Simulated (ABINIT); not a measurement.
**Beyond one shot: MgO (Periclase)**

Wanted: G0W0 and self-consistent gaps of MgO (Periclase), with the cost of the cycles.

Program: ABINIT 10.8.3. Level of theory: PBE and many-body steps on it, plane waves. Results are calculated unless marked as measured.

The database entry behind the starting cell differs from later determinations by our own check (about 0.1 % long), so it need not match the best structure at ambient conditions.

### Step 1. Set-up

It takes space group Fm-3m (No. 225, cubic). The conventional cell has a = 4.217 Å, b = 4.217 Å, c = 4.217 Å, α = 90.00°, β = 90.00°, γ = 90.00°. Nearest to Mg lie 6 O at 2.11 Å. O has 6 Mg at 2.11 Å nearest. Farther neighbours and most contacts between anions are not listed.

The cell and positions come from the Crystallography Open Database and are kept as given unless a step says otherwise.

### Step 2. Empty states on the mesh, 6×6×6 mesh, 102 bands

This step: ABINIT 10.8.3; DFT, PBE, plane waves, norm-conserving pseudopotentials.

The sums over transitions need many empty states on a uniform mesh; this step solves for them.

File run.abi:

```
acell 3*1.0 Angstrom
rprim 
  -0.000000000000 2.108500000000 2.108500000000
  2.108500000000 0.000000000000 2.108500000000
  2.108500000000 2.108500000000 0.000000000000
ntypat 2
znucl 12 8
natom 2
typat 1 2
xred 
  0.000000000000 0.000000000000 0.000000000000
  0.500000000000 0.500000000000 0.500000000000
pp_dirpath "pseudos"
pseudos "Mg.upf, O.upf"
ecut 38
ngkpt 6 6 6
nshiftk 1
shiftk 0 0 0
kptopt 1
chksymbreak 0
irdden 1
istwfk *1
nband 102
prtvol 0
optdriver 6
gwr_task "HDIAGO"
paral_kgb 0
occopt 1
indata_prefix "in"
outdata_prefix "out"
tmpdata_prefix "tmp"
```

Launch:

```sh
$ OMP_NUM_THREADS=1 mpirun -n 4 abinit run.abi > log
```

Output:

```text
.Version 10.8.3 of ABINIT. v10.8.2 released Aug 2026.

 Symmetries : space group Fm -3 m (#225); Bravais cF (face-center cubic)
[... echo of the input left out ...]
== DATASET  1 ==================================================================
-   mpi_nproc: 4, omp_nthreads: 1 (-1 if OMP is not activated)

--- !DatasetInfo
iteration_state: {dtset: 1, }
dimensions: {natom: 2, nkpt: 16, mband: 102, nsppol: 1, nspinor: 1, nspden: 1, mpw: 1430, }
cutoff_energies: {ecut:  38.0, pawecutdg:  -1.0, }
[...]
Direct band gap semiconductor
 Fundamental gap:     4.733 (eV)
   VBM:     4.693 (eV) at k: [ 0.0000E+00,  0.0000E+00,  0.0000E+00]
   CBM:     9.426 (eV) at k: [ 0.0000E+00,  0.0000E+00,  0.0000E+00]
 Direct gap:         4.733 (eV) at k: [ 0.0000E+00,  0.0000E+00,  0.0000E+00]

== END DATASET(S) ==============================================================
================================================================================

 -outvars: echo values of variables after computation  --------
           etotal      0.0000000000E+00
            nband         102
             nkpt          16
          spgroup         225
 [... the other variables as echoed above ...]

 Calculation completed.
```

The job ended after 13 s (4 MPI ranks of Arm Neoverse V1, shared host; peak memory 0.69 GiB).

Numbers from this step:

* gap: 4.733 eV
* k of the valence top: 0, 0, 0
* k of the conduction bottom: 0, 0, 0
* least direct gap: 4.733 eV
* k points computed: 16
* lowest point of the top converged band, above the valence top: 144.9605 eV

On this mesh the gap is 4.733 eV.

The density comes from a self-consistent run that is not shown.

### Step 3. Screening, 6×6×6 mesh, 94 bands, screening to 217.7 eV

The RPA dielectric matrix is built and inverted for each q.

This step: RPA screening on PBE, plane waves, norm-conserving pseudopotentials.

Changes to run.abi since step 2:

```diff
@@ -20,10 +20,11 @@
 chksymbreak 0
-irdden 1
 istwfk *1
-nband 102
-prtvol 0
-optdriver 6
-gwr_task "HDIAGO"
-paral_kgb 0
 occopt 1
+irdwfk 1
+optdriver 3
+nband 94
+ecuteps 8
+inclvkb 2
+awtr 1
+symchi 1
 indata_prefix "in"
```

Output:

```text
.Version 10.8.3 of ABINIT. v10.8.2 released Aug 2026.

 Symmetries : space group Fm -3 m (#225); Bravais cF (face-center cubic)
[... echo of the input left out ...]
== DATASET  1 ==================================================================
-   mpi_nproc: 4, omp_nthreads: 1 (-1 if OMP is not activated)

--- !DatasetInfo
iteration_state: {dtset: 1, }
dimensions: {natom: 2, nkpt: 16, mband: 94, nsppol: 1, nspinor: 1, nspden: 1, mpw: 1430, }
cutoff_energies: {ecut:  38.0, pawecutdg:  -1.0, }
electrons: {nelect:   1.60000000E+01, charge:   0.00000000E+00, occopt:   1.00000000E+00, tsmear:   1.00000000E-02, }

 SCREENING: Calculation of the susceptibility and dielectric matrices

 Based on a program developped by R.W. Godby, V. Olevano, G. Onida, and L. Reining.
 Incorporated in ABINIT by V. Olevano, G.-M. Rignanese, and M. Torrent.
.Using double precision arithmetic ; gwpc =  8

[... cell and pseudopotentials left out ...]
--------------------------------------------------------------------------------

 ==== K-mesh for the wavefunctions ====
 Number of points in the irreducible wedge :    16
[... list of points left out ...]
 Together with 48 symmetry operations and time-reversal symmetry
 yields   216 points in the full Brillouin Zone.

 ==== Q-mesh for the screening function ====
 Number of points in the irreducible wedge :    16
[... list of points left out ...]
 Together with 48 symmetry operations and time-reversal symmetry
 yields   216 points in the full Brillouin Zone.

 setmesh: FFT mesh size selected  =    24x   24x   24
          total number of points  =        13824

 vcoul_init : cutoff-mode = AUXILIARY_FUNCTION
 q-points for optical limit:   1
     1)      0.000010    0.000020    0.000030

- screening: taking advantage of time-reversal symmetry
- Maximum band index for partially occupied states nbvw = 8
- Remaining bands to be divided among processors   nbcw = 86
- Number of bands treated by each node ~21

 Number of electrons calculated from density =   16.0000; Expected =   16.0000
 average of density, n =  0.126466
 r_s =    1.2359
 omega_plasma =   34.3038 [eV]

 calculating chi0 at frequencies [eV] :
  1    0.000000E+00    0.000000E+00
  2    0.000000E+00    3.430377E+01

--------------------------------------------------------------------------------
  q-point number  1        q = ( 0.000000, 0.000000, 0.000000) [r.l.u.]
--------------------------------------------------------------------------------
[... chi0 elements left out ...]
 For q-point:  0.000010 0.000020 0.000030
  dielectric constant =   3.0360
  dielectric constant without local fields =   3.2560

  Average fulfillment of the sum rule on Im[epsilon] for q-point    1 :     71.52  [%]
[... wings left out ...]
  q-point number  2        q = ( 0.166667, 0.000000, 0.000000) [r.l.u.]
--------------------------------------------------------------------------------
[... chi0 elements left out ...]
  Average fulfillment of the sum rule on Im[epsilon] for q-point    2 :     85.95  [%]

 [... 14 further q-points ...]
```

Wall time 71 s (4 MPI ranks); peak memory 0.77 GiB.

This step gave:

| Property | Result |
| --- | --- |
| ε∞ with local fields, on this mesh, along the program's q direction | 3.036 |
| the same without local fields | 3.256 |
| plasma frequency | 34.30 eV |
| plane waves in the screening matrix | 137 |

Local fields lower ε∞ by 7 %.

### Step 4. G0W0

The self-energy is evaluated for the states that the input lists, and the levels follow from it, in one-shot runs by the linearised quasiparticle equation.

This step: G0W0 on PBE, plane waves, norm-conserving pseudopotentials.

Changes to run.abi since step 3:

```diff
@@ -23,8 +23,15 @@
 irdwfk 1
-optdriver 3
+optdriver 4
 nband 94
+gwcalctyp 0
+ecutsigx 38
+symsigma 1
+nkptgw 1
+kptgw 
+  0.0000000000 0.0000000000 0.0000000000
+bdgw 
+  6 12
 ecuteps 8
-inclvkb 2
-awtr 1
-symchi 1
+irdscr 1
+ppmodel 1
 indata_prefix "in"
```

Output:

```text
.Version 10.8.3 of ABINIT. v10.8.2 released Aug 2026.

 Symmetries : space group Fm -3 m (#225); Bravais cF (face-center cubic)
[... echo of the input left out ...]
== DATASET  1 ==================================================================
-   mpi_nproc: 4, omp_nthreads: 1 (-1 if OMP is not activated)

--- !DatasetInfo
iteration_state: {dtset: 1, }
dimensions: {natom: 2, nkpt: 16, mband: 94, nsppol: 1, nspinor: 1, nspden: 1, mpw: 1430, }
cutoff_energies: {ecut:  38.0, pawecutdg:  -1.0, }
electrons: {nelect:   1.60000000E+01, charge:   0.00000000E+00, occopt:   1.00000000E+00, tsmear:   1.00000000E-02, }

 SIGMA: Calculation of the GW corrections

 Based on a program developped by R.W. Godby, V. Olevano, G. Onida, and L. Reining.
 Incorporated in ABINIT by V. Olevano, G.-M. Rignanese, and M. Torrent.
.Using double precision arithmetic ; gwpc =  8

[... cell and pseudopotentials left out ...]
--------------------------------------------------------------------------------

 ==== K-mesh for the wavefunctions ====
 Number of points in the irreducible wedge :    16
[... list of points left out ...]
 Together with 48 symmetry operations and time-reversal symmetry
 yields   216 points in the full Brillouin Zone.

 ==== Q-mesh for screening function ====
 Number of points in the irreducible wedge :    16
[... list of points left out ...]
 Together with 48 symmetry operations and time-reversal symmetry
 yields   216 points in the full Brillouin Zone.

 vcoul_init : cutoff-mode = AUXILIARY_FUNCTION
 q-points for optical limit:   1
     1)      0.000010    0.000020    0.000030
 setmesh: FFT mesh size selected  =    32x   32x   32
          total number of points  =        32768

 Number of electrons calculated from density =   16.0000; Expected =   16.0000
 average of density, n =  0.126466
 r_s =    1.2359
 omega_plasma =   34.3038 [eV]

 === KS Band Gaps ===
  >>>> For spin  1
   Minimum direct gap =   4.7331 [eV], located at k-point      :   0.0000  0.0000  0.0000
   Fundamental gap    =   4.7331 [eV], Top of valence bands at :   0.0000  0.0000  0.0000
                                       Bottom of conduction at :   0.0000  0.0000  0.0000
 SIGMA fundamental parameters:
 PLASMON POLE MODEL  1
 number of plane-waves for SigmaX                 1411
 number of plane-waves for SigmaC and W            137
 number of plane-waves for wavefunctions          1411
 number of bands                                    94
 number of independent spin polarizations            1
 number of spinorial components                      1
 number of k-points in IBZ                          16
 number of q-points in IBZ                          16
 number of symmetry operations                      48
 number of k-points in BZ                          216
 number of q-points in BZ                          216
 number of frequencies for dSigma/dE                 9
 frequency step for dSigma/dE [eV]                0.25
 number of omega for Sigma on real axis              0
 max omega for Sigma on real axis  [eV]           0.00
 zcut for avoiding poles [eV]                     0.10

 EPSILON^-1 parameters (SCR file):
 dimension of the eps^-1 matrix on file            137
 dimension of the eps^-1 matrix used               137
 number of plane-waves for wavefunctions          1411
 number of bands                                    94
 number of q-points in IBZ                          16
 number of frequencies                               2
 number of real frequencies                          1
 number of imag frequencies                          1

 matrix elements of self-energy operator (all in [eV])

 Perturbative Calculation

--- !SelfEnergy_ee
iteration_state: {dtset: 1, }
kpoint     : [   0.000,    0.000,    0.000, ]
spin       : 1
KS_gap     :    4.733
QP_gap     :    6.993
Delta_QP_KS:    2.260
data: !SigmaeeData |
     Band     E0 <VxcDFT>   SigX SigC(E0)      Z dSigC/dE  Sig(E)    E-E0       E
        6   4.693 -20.107 -25.567   3.797   0.807  -0.240 -21.448  -1.341   3.352
        7   4.693 -20.107 -25.567   3.797   0.807  -0.240 -21.448  -1.341   3.352
        8   4.693 -20.107 -25.567   3.797   0.807  -0.240 -21.448  -1.341   3.352
        9   9.426 -13.453  -8.885  -3.492   0.855  -0.170 -12.533   0.920  10.346
       10  20.632  -9.568  -3.679  -4.616   0.860  -0.163  -8.473   1.095  21.727
       11  20.632  -9.568  -3.679  -4.616   0.860  -0.163  -8.473   1.095  21.727
       12  20.632  -9.568  -3.679  -4.616   0.860  -0.163  -8.473   1.095  21.727

== END DATASET(S) ==============================================================
================================================================================

 -outvars: echo values of variables after computation  --------
           etotal      0.0000000000E+00
            nband          94
             nkpt          16
          spgroup         225
 [... the other variables as echoed above ...]

 Calculation completed.
```

It took 5 s on 4 MPI ranks; peak memory 0.53 GiB.

This step gave:

- G0W0 gap on the points computed: 6.994 eV
- starting gap on the mesh: 4.733 eV
- k of the valence top: 0, 0, 0
- k of the conduction bottom: 0, 0, 0
- Z at the valence top: 0.807
- Z at the conduction bottom: 0.855
- least direct G0W0 gap on the computed points: 6.994 eV

The gap on the mesh goes from 4.73 eV to 6.99 eV, a correction of +2.26 eV.

### Step 5. QSGW, cycle 1

This step: QSGW on PBE, plane waves, norm-conserving pseudopotentials.

Changes to run.abi since step 4:

```diff
@@ -25,10 +25,40 @@
 nband 94
-gwcalctyp 0
+gwcalctyp 28
 ecutsigx 38
-symsigma 1
-nkptgw 1
+symsigma 0
+nkptgw 16
 kptgw 
   0.0000000000 0.0000000000 0.0000000000
+  0.1666666667 0.0000000000 0.0000000000
+  0.3333333333 0.0000000000 0.0000000000
+  0.5000000000 0.0000000000 0.0000000000
+  0.1666666667 0.1666666667 0.0000000000
+  0.3333333333 0.1666666667 0.0000000000
+  0.5000000000 0.1666666667 0.0000000000
+  -0.3333333333 0.1666666667 0.0000000000
+  -0.1666666667 0.1666666667 0.0000000000
+  0.3333333333 0.3333333333 0.0000000000
+  0.5000000000 0.3333333333 0.0000000000
+  -0.3333333333 0.3333333333 0.0000000000
+  0.5000000000 0.5000000000 0.0000000000
+  0.5000000000 0.3333333333 0.1666666667
+  -0.3333333333 0.3333333333 0.1666666667
+  -0.3333333333 0.5000000000 0.1666666667
 bdgw 
-  6 12
+  1 15
+  1 15
+  1 15
+  1 15
+  1 15
+  1 15
+  1 15
+  1 15
+  1 15
+  1 15
+  1 15
+  1 15
+  1 15
+  1 15
+  1 15
+  1 15
 ecuteps 8
@@ -36,2 +66,3 @@
 ppmodel 1
+rhoqpmix 0.3
 indata_prefix "in"
```

Output:

```text
.Version 10.8.3 of ABINIT. v10.8.2 released Aug 2026.

 Symmetries : space group Fm -3 m (#225); Bravais cF (face-center cubic)
[... echo of the input left out ...]
== DATASET  1 ==================================================================
-   mpi_nproc: 4, omp_nthreads: 1 (-1 if OMP is not activated)

--- !DatasetInfo
iteration_state: {dtset: 1, }
dimensions: {natom: 2, nkpt: 16, mband: 94, nsppol: 1, nspinor: 1, nspden: 1, mpw: 1430, }
cutoff_energies: {ecut:  38.0, pawecutdg:  -1.0, }
electrons: {nelect:   1.60000000E+01, charge:   0.00000000E+00, occopt:   1.00000000E+00, tsmear:   1.00000000E-02, }

 SIGMA: Calculation of the GW corrections

 Based on a program developped by R.W. Godby, V. Olevano, G. Onida, and L. Reining.
 Incorporated in ABINIT by V. Olevano, G.-M. Rignanese, and M. Torrent.
.Using double precision arithmetic ; gwpc =  8

[... cell and pseudopotentials left out ...]
--------------------------------------------------------------------------------

 ==== K-mesh for the wavefunctions ====
 Number of points in the irreducible wedge :    16
[... list of points left out ...]
 Together with 48 symmetry operations and time-reversal symmetry
 yields   216 points in the full Brillouin Zone.

 ==== Q-mesh for screening function ====
 Number of points in the irreducible wedge :    16
[... list of points left out ...]
 Together with 48 symmetry operations and time-reversal symmetry
 yields   216 points in the full Brillouin Zone.

 vcoul_init : cutoff-mode = AUXILIARY_FUNCTION
 q-points for optical limit:   1
     1)      0.000010    0.000020    0.000030
 setmesh: FFT mesh size selected  =    32x   32x   32
          total number of points  =        32768

 Number of electrons calculated from density =   16.0000; Expected =   16.0000
[...]
QP_gap     :   15.448
Delta_QP_KS:    3.626
data: !SigmaeeData |
     Band     E_DFT   <VxcDFT>   E(N-1)  <Hhartree>   SigX  SigC[E(N-1)]    Z     dSigC/dE  Sig[E(N)]  DeltaE  E(N)_pert E(N)_diago
[...]
--- !SelfEnergy_ee
iteration_state: {dtset: 1, }
kpoint     : [  -0.333,    0.500,    0.167, ]
spin       : 1
KS_gap     :   12.251
QP_gap     :   15.699
Delta_QP_KS:    3.448
data: !SigmaeeData |
     Band     E_DFT   <VxcDFT>   E(N-1)  <Hhartree>   SigX  SigC[E(N-1)]    Z     dSigC/dE  Sig[E(N)]  DeltaE  E(N)_pert E(N)_diago
[...]
14    29.445   -10.645    29.445    40.090    -3.438    -5.649     1.000     0.000    -9.087     1.558    31.003    31.023
       15    31.106   -12.624    31.106    43.730    -5.011    -5.765     1.000     0.000   -10.776     1.848    32.954    32.961

 New Fermi energy :        2.488021E-01 Ha ,    6.770249E+00 eV
 New Exchange energy :    -1.099677E+01 Ha ,   -2.992373E+02 eV

 === QP Band Gaps ===
  >>>> For spin  1
   Minimum direct gap =   7.4733 [eV], located at k-point      :   0.0000  0.0000  0.0000
   Fundamental gap    =   7.4733 [eV], Top of valence bands at :   0.0000  0.0000  0.0000
                                       Bottom of conduction at :   0.0000  0.0000  0.0000

 writing QP data on file : out_QPS

 Convergence of QP corrections
 >>>>> For spin  1 <<<<<
.  kptgw no:  1; Maximum DeltaE = ( -17.273   0.992) for band index:  1
.  kptgw no:  2; Maximum DeltaE = ( -17.232   1.150) for band index:  1
.  kptgw no:  3; Maximum DeltaE = ( -17.224   1.352) for band index:  1
[...]
.  kptgw no: 15; Maximum DeltaE = ( -17.044   1.477) for band index:  1
.  kptgw no: 16; Maximum DeltaE = ( -17.003   1.468) for band index:  1

== END DATASET(S) ==============================================================
================================================================================

 -outvars: echo values of variables after computation  --------
           etotal      0.0000000000E+00
            nband          94
             nkpt          16
          spgroup         225
 [... the other variables as echoed above ...]

 Calculation completed.
```

Run time: 9.4 min. Hardware: 4 MPI ranks; peak memory 1 GiB; 38 min of CPU time.

This step gave:

| Property | Result |
| --- | --- |
| quasiparticle gap on the mesh | 7.473 eV |
| gap of the density functional on the mesh | 4.733 eV |
| k of the valence top | 0, 0, 0 |
| k of the conduction bottom | 0, 0, 0 |
| Z at the valence top | 1 |
| Z at the conduction bottom | 1 |
| least direct quasiparticle gap on the computed points | 7.473 eV |

Against G0W0 in ABINIT (6×6×6 mesh, 94 bands, screening to 217.7 eV, Godby-Needs plasmon pole), the gap moves by +0.479 eV.

(Part 1 of 3 ends here.)

[Paths, hosts, dates, memory and timing lines, banners, echoed tables and standing remarks are left out of the program output.]

[Logs are printed without paths, hosts, clocks, repeated set-up lines and the standing remarks that a program may print on its own settings, such as how far it seeks lower states.]

[Runs of the session that timed out or met a known fault of the program may be left out.]

[Hosts, paths, dates, database ids (printed as entryN), source tags and the programs' standing remarks are cut or masked in the printed files.]

[G0W0 gaps are taken among the corrected bands and points alone; a level outside them can change the order at an edge.]

[Where the unnamed code stands beside ABINIT at settings called matched, ABINIT's density can come from a denser mesh and the files from another edition; pairs whose starting gaps differed by over 0.03 eV were left out, so agreement reads better than it is.]
